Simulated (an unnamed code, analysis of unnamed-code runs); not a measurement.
# Charge state 0 of V_H (site 1) in BeH2 (Ibam), part 3 of 3

How does the lattice of BeH2 (Ibam) respond to V_H (site 1) at charge 0, and which states lie at the filling edge? The model is a cell of 72 host atoms with 1 H taken out.

unnamed code; plane-wave PAW DFT, PBEsol; relaxation and single points of a defect supercell.

So far. Step 3 (Single point): Under PBEsol at the zone centre alone, the highest filled state is spin up, spread over 6 of 71 atoms, and the lowest empty one, 1.48 eV above it, is spin down, spread over 9 of 71 atoms.

## 4. One more run at this charge

Level of this step: plane-wave DFT, PBE; single point of a neutral defect supercell on the structure relaxed with PBEsol, settings changed (unnamed code).

The same structure is run with another model, to see what that does to the forces and levels; the change is named below.

The input, q0_M1.try0/input.yaml:

```yaml
crystal:
  lattice:
    - [0.0, 8.75735955, 7.53777216]
    - [3.99332615, 0.0, 7.53777216]
    - [3.99332615, 8.75735955, 0.0]
  atoms:
    - { symbol: Be, position: [0.12588712, 0.62471914, 0.37573172] }
    - { symbol: Be, position: [0.37487071, 0.87411857, 0.62584767] }
[... 1 atom line left out ...]
    - { symbol: Be, position: [0.87761357, 0.37051633, 0.11663367] }
[... 7 atom lines left out ...]
    - { symbol: Be, position: [0.78100207, 0.21915918, 0.38314034] }
[... 19 atom lines left out ...]
    - { symbol: H, position: [0.75977213, 0.58597344, 0.15785949] }
[... 6 atom lines left out ...]
    - { symbol: H, position: [0.60064625, 0.2431241, 0.49607752] }
[... 6 atom lines left out ...]
    - { symbol: H, position: [0.46377685, 0.54328129, 0.71399737] }
[... 1 atom line left out ...]
    - { symbol: H, position: [0.96730291, 0.03614688, 0.21311933] }
[... 3 atom lines left out ...]
    - { symbol: H, position: [0.79182603, 0.24152119, 0.51678873] }
[... 2 atom lines left out ...]
    - { symbol: H, position: [0.54071884, 0.46306021, 0.27981979] }
[... 2 atom lines left out ...]
    - { symbol: H, position: [0.39916154, 0.75310064, 0.51078924] }
[... 1 atom line left out ...]
    - { symbol: H, position: [0.90506941, 0.25855534, -0.00908052] }
[... 7 atom lines left out ...]
    - { symbol: H, position: [0.08305042, 0.25253712, 0.01655144] }
[... 1 atom line left out ...]
    - { symbol: H, position: [0.58723627, 0.75636573, 0.50517126] }
    - { symbol: H, position: [0.83937647, 0.00991673, 0.74655079] }
  host:
    repeats: [1, 1, 1]
    atoms:
      - { symbol: Be, position: [0.125, 0.625, 0.375] }
      - { symbol: Be, position: [0.375, 0.875, 0.625] }
      # ... 70 more atoms of the perfect host
basis:
  ecutwfc: 420
  xc_grid: 2
hamiltonian:
  xc: pbe
kpoints:
  mp_grid: { grid: [1, 1, 1] }
magnetization:
  spin_polarized: true
  initial_magnetization: 1
  spin_locking: { lock_magnetization: hard }
scf:
  occupations: { method: fermi_dirac, width: 0.01 }
  max_iter: 100
output:
  forces: true
  eigenvalues: true
  charged_corrections:
    epsilon: [3.63, 3.74, 3.59]
    static_epsilon: [4.37, 5.16, 5.26]
    defect_position: [0.751455, 0.40254, 0.338096]
```

Command:

```bash
$ dft run input.yaml --threads 4 --pin off --max-ram 7536MiB --backend cpu --events-out ev --progress --plain --runs-dir out
```

Numbers of over 12 decimals in the logs are rounded to 6 here.

Output:

```text
[...]
Crystal: 71 atoms, lattice volume = 527.207 Å³
Basis set: ecut = 420 eV, 10305 PW (Γ), exchange–correlation on 160×120×144 points (8 copies of the dense FFT grid, shifted against one another)
Bands: 119, of which v1, the nominal top of the filled ones, is band 48 counted from 1 (47 counted from 0)
Symmetry: 1 space group operations
[...]
k-points: 1
[...]
Starting moments: Σ|m| = 1 μB on 71 of 71 sites
[...]
SCF iter   1: F=—  HF=-2985.135114 eV  |F-HF|=—  |Δ(HF+E_count)|=         —  Δρ=4.66e-2 (↑4.52e-2 ↓4.66e-2)  dr2=3.74e1  dr2_m=9.07e-2  M=1.000 μB ∫|m|=1.019 μB  β_m=0.30  ethr=3.10e-3  ⟨swp⟩=10.0  Hψ=1406  notcnv=0  defer=28
[...]
SCF iter   8: F=-2973.192116 eV  HF=-2973.192116 eV  |F-HF|=3.57e-9  |Δ(HF+E_count)|=   5.86e-7  Δρ=6.42e-7 (↑6.17e-7 ↓6.42e-7)  dr2=1.31e-8  dr2_m=6.91e-11  M=1.000 μB ∫|m|=1.076 μB  ethr=1.05e-10  ⟨swp⟩=12.5  Hψ=1603  notcnv=0
SCF 1 converged in 8 iterations: F = -2973.192116 eV  dr2 = 1.31e-8
[...]
SCF converged after 8 iterations
Stability checked in part: among states of this total moment the steps that led to this state did not find it unstable. No probe was made; neither looks for a lower state of another moment (fixed_total_moment; see scf.lower_state_search)
Magnetization: 1.0000 μB (48.0000 up, 47.0000 down)
Absolute magnetization: 1.0768 μB (∫|ρ↑−ρ↓|, with the PAW one-centre terms)
[...]
Per-site moments (μB) at R_I (Å): [(0.00125572, 0.590616), (0.000311597, 0.590924), (0.000168148, 0.589823), [... 68 left out ...]
Free energy (F): -2973.192116 eV
[...]
Internal energy: -2973.192116 eV  (E = F + TS)
E sigma→0 (E₀):  -2973.192116 eV
Fermi energy:    2.102120 (↑ 2.732494, ↓ 0.904448) eV
[...]
--- Forces (eV/Å), atoms counted from 1 ---
  atom   1  Be    -0.00158686    -0.00322509    -0.00078761
  atom   2  Be    -0.00230009     0.00109943    -0.00234891
  [... 1 atom left out ...]
  atom   4  Be    -0.04533067    -0.00399421    -0.00938179
  [... 7 atoms left out ...]
  atom  12  Be    -0.01616345     0.01798239    -0.01379249
  [... 19 atoms left out ...]
  atom  32  H     -0.10888297     0.01078590     0.00975299
  [... 6 atoms left out ...]
  atom  39  H     -0.10317095    -0.00343448     0.04760058
  [... 6 atoms left out ...]
  atom  46  H      0.04971877     0.08557365    -0.00470234
  [... 1 atom left out ...]
  atom  48  H      0.06206912     0.08594897    -0.01111600
  [... 3 atoms left out ...]
  atom  52  H      0.04709614    -0.09035063    -0.03103081
  [... 7 atoms left out ...]
  atom  60  H      0.11130679     0.02072528    -0.03279994
  [... 7 atoms left out ...]
  atom  68  H      0.10618332    -0.02263820     0.04055138
  [... 1 atom left out ...]
  atom  70  H      0.10245871    -0.00401198     0.03225015
  [... 1 atom left out ...]
  max |Σ_I F_I| component: 9.83e-6 eV/Å
--- Band table (eV) ---
[...]
```

The job ended after 5.4 s (4 threads of Intel Xeon Platinum 8375C at 2.90GHz (Ice Lake), shared host; peak memory 0.83 GiB).

Reading the cycles: dr2 is the Hartree energy of the density residual (eV), the measure of convergence; HF is the Harris–Foulkes estimate of the energy, which meets the free energy F at convergence.

The run converged with other settings, drawn as a test and not checked for convergence; the results below rest on the first set.

What was changed: hamiltonian.xc = "pbe" (was "pbesol").

From the caveats of place-levels on the PBEsol run of this state at the zone centre alone, each cut to its opening words:

- charge 0 (1 μB): its only k-point is the zone centre, where a defect's energies can be off by tenths of an eV or more
- charge 0 (1 μB): its displacements don't fall off away from the defect: farther atoms stand 0.02 Å off the host's places
- charge 0 (1 μB): flagged: stability check not made

## 5. Results

| Item | Value |
| --- | --- |
| charge | 0 |
| total moment | 1.00 μB, locked in the input |
| energy gained in the first finished relaxation of this state as set up | 0.35 eV, from the randomly displaced start |
| largest displacement from the ideal sites | 0.27 Å |
| atoms nearest to the centre | Be 1.44, Be 1.49, H 2.09, H 2.12, H 2.33, H 2.34 Å |
| highest filled state at the first k-point | spin up, spread over 6 of 71 atoms |
| lowest empty state at the first k-point | 1.48 eV above it, spin down, spread over 9 of 71 atoms |
| largest contact hyperfine coupling | 41 MHz (1H, H60) |

**Reading.** At charge 0 the cell relaxes by 0.35 eV from its start (a figure that depends in part on that start) in its first finished relaxation; after the last one (PBEsol) atoms stand up to 0.27 Å from the ideal sites; at the first k-point the highest filled state is spread over 6 of 71 atoms and the lowest empty one lies 1.48 eV above it. place-levels (PBEsol) holds charge 0 at 1 μB, and puts (+1/0) at 3.35 eV above the valence top, with a gap of 4.98 eV. The energy fell by 0.350 eV from the randomly displaced start; against the sites as typed, H52 ends farthest off, by 0.27 Å, once the mean shift is taken out. Limits: sampling at the zone centre alone can move energies of charged and open-shell states by tenths of an eV or more in cells of this size; the images are only 8.0 Å apart; PBEsol makes the gap too small and tends to spread out bound carriers.

[Logs are printed without paths, hosts, clocks, repeated set-up lines and the standing remarks that a program may print on its own settings, such as how far it seeks lower states.]

[Hosts, paths, dates, database ids (printed as entryN), source tags and the programs' standing remarks are cut or masked in the printed files.]

[A defect's name tells the site on which it was built; relaxed atoms can leave that site.]

[For some hosts the program warned that the k-mesh of the response run may be too coarse for force constants and the static dielectric constant; such warnings are not shown here.]
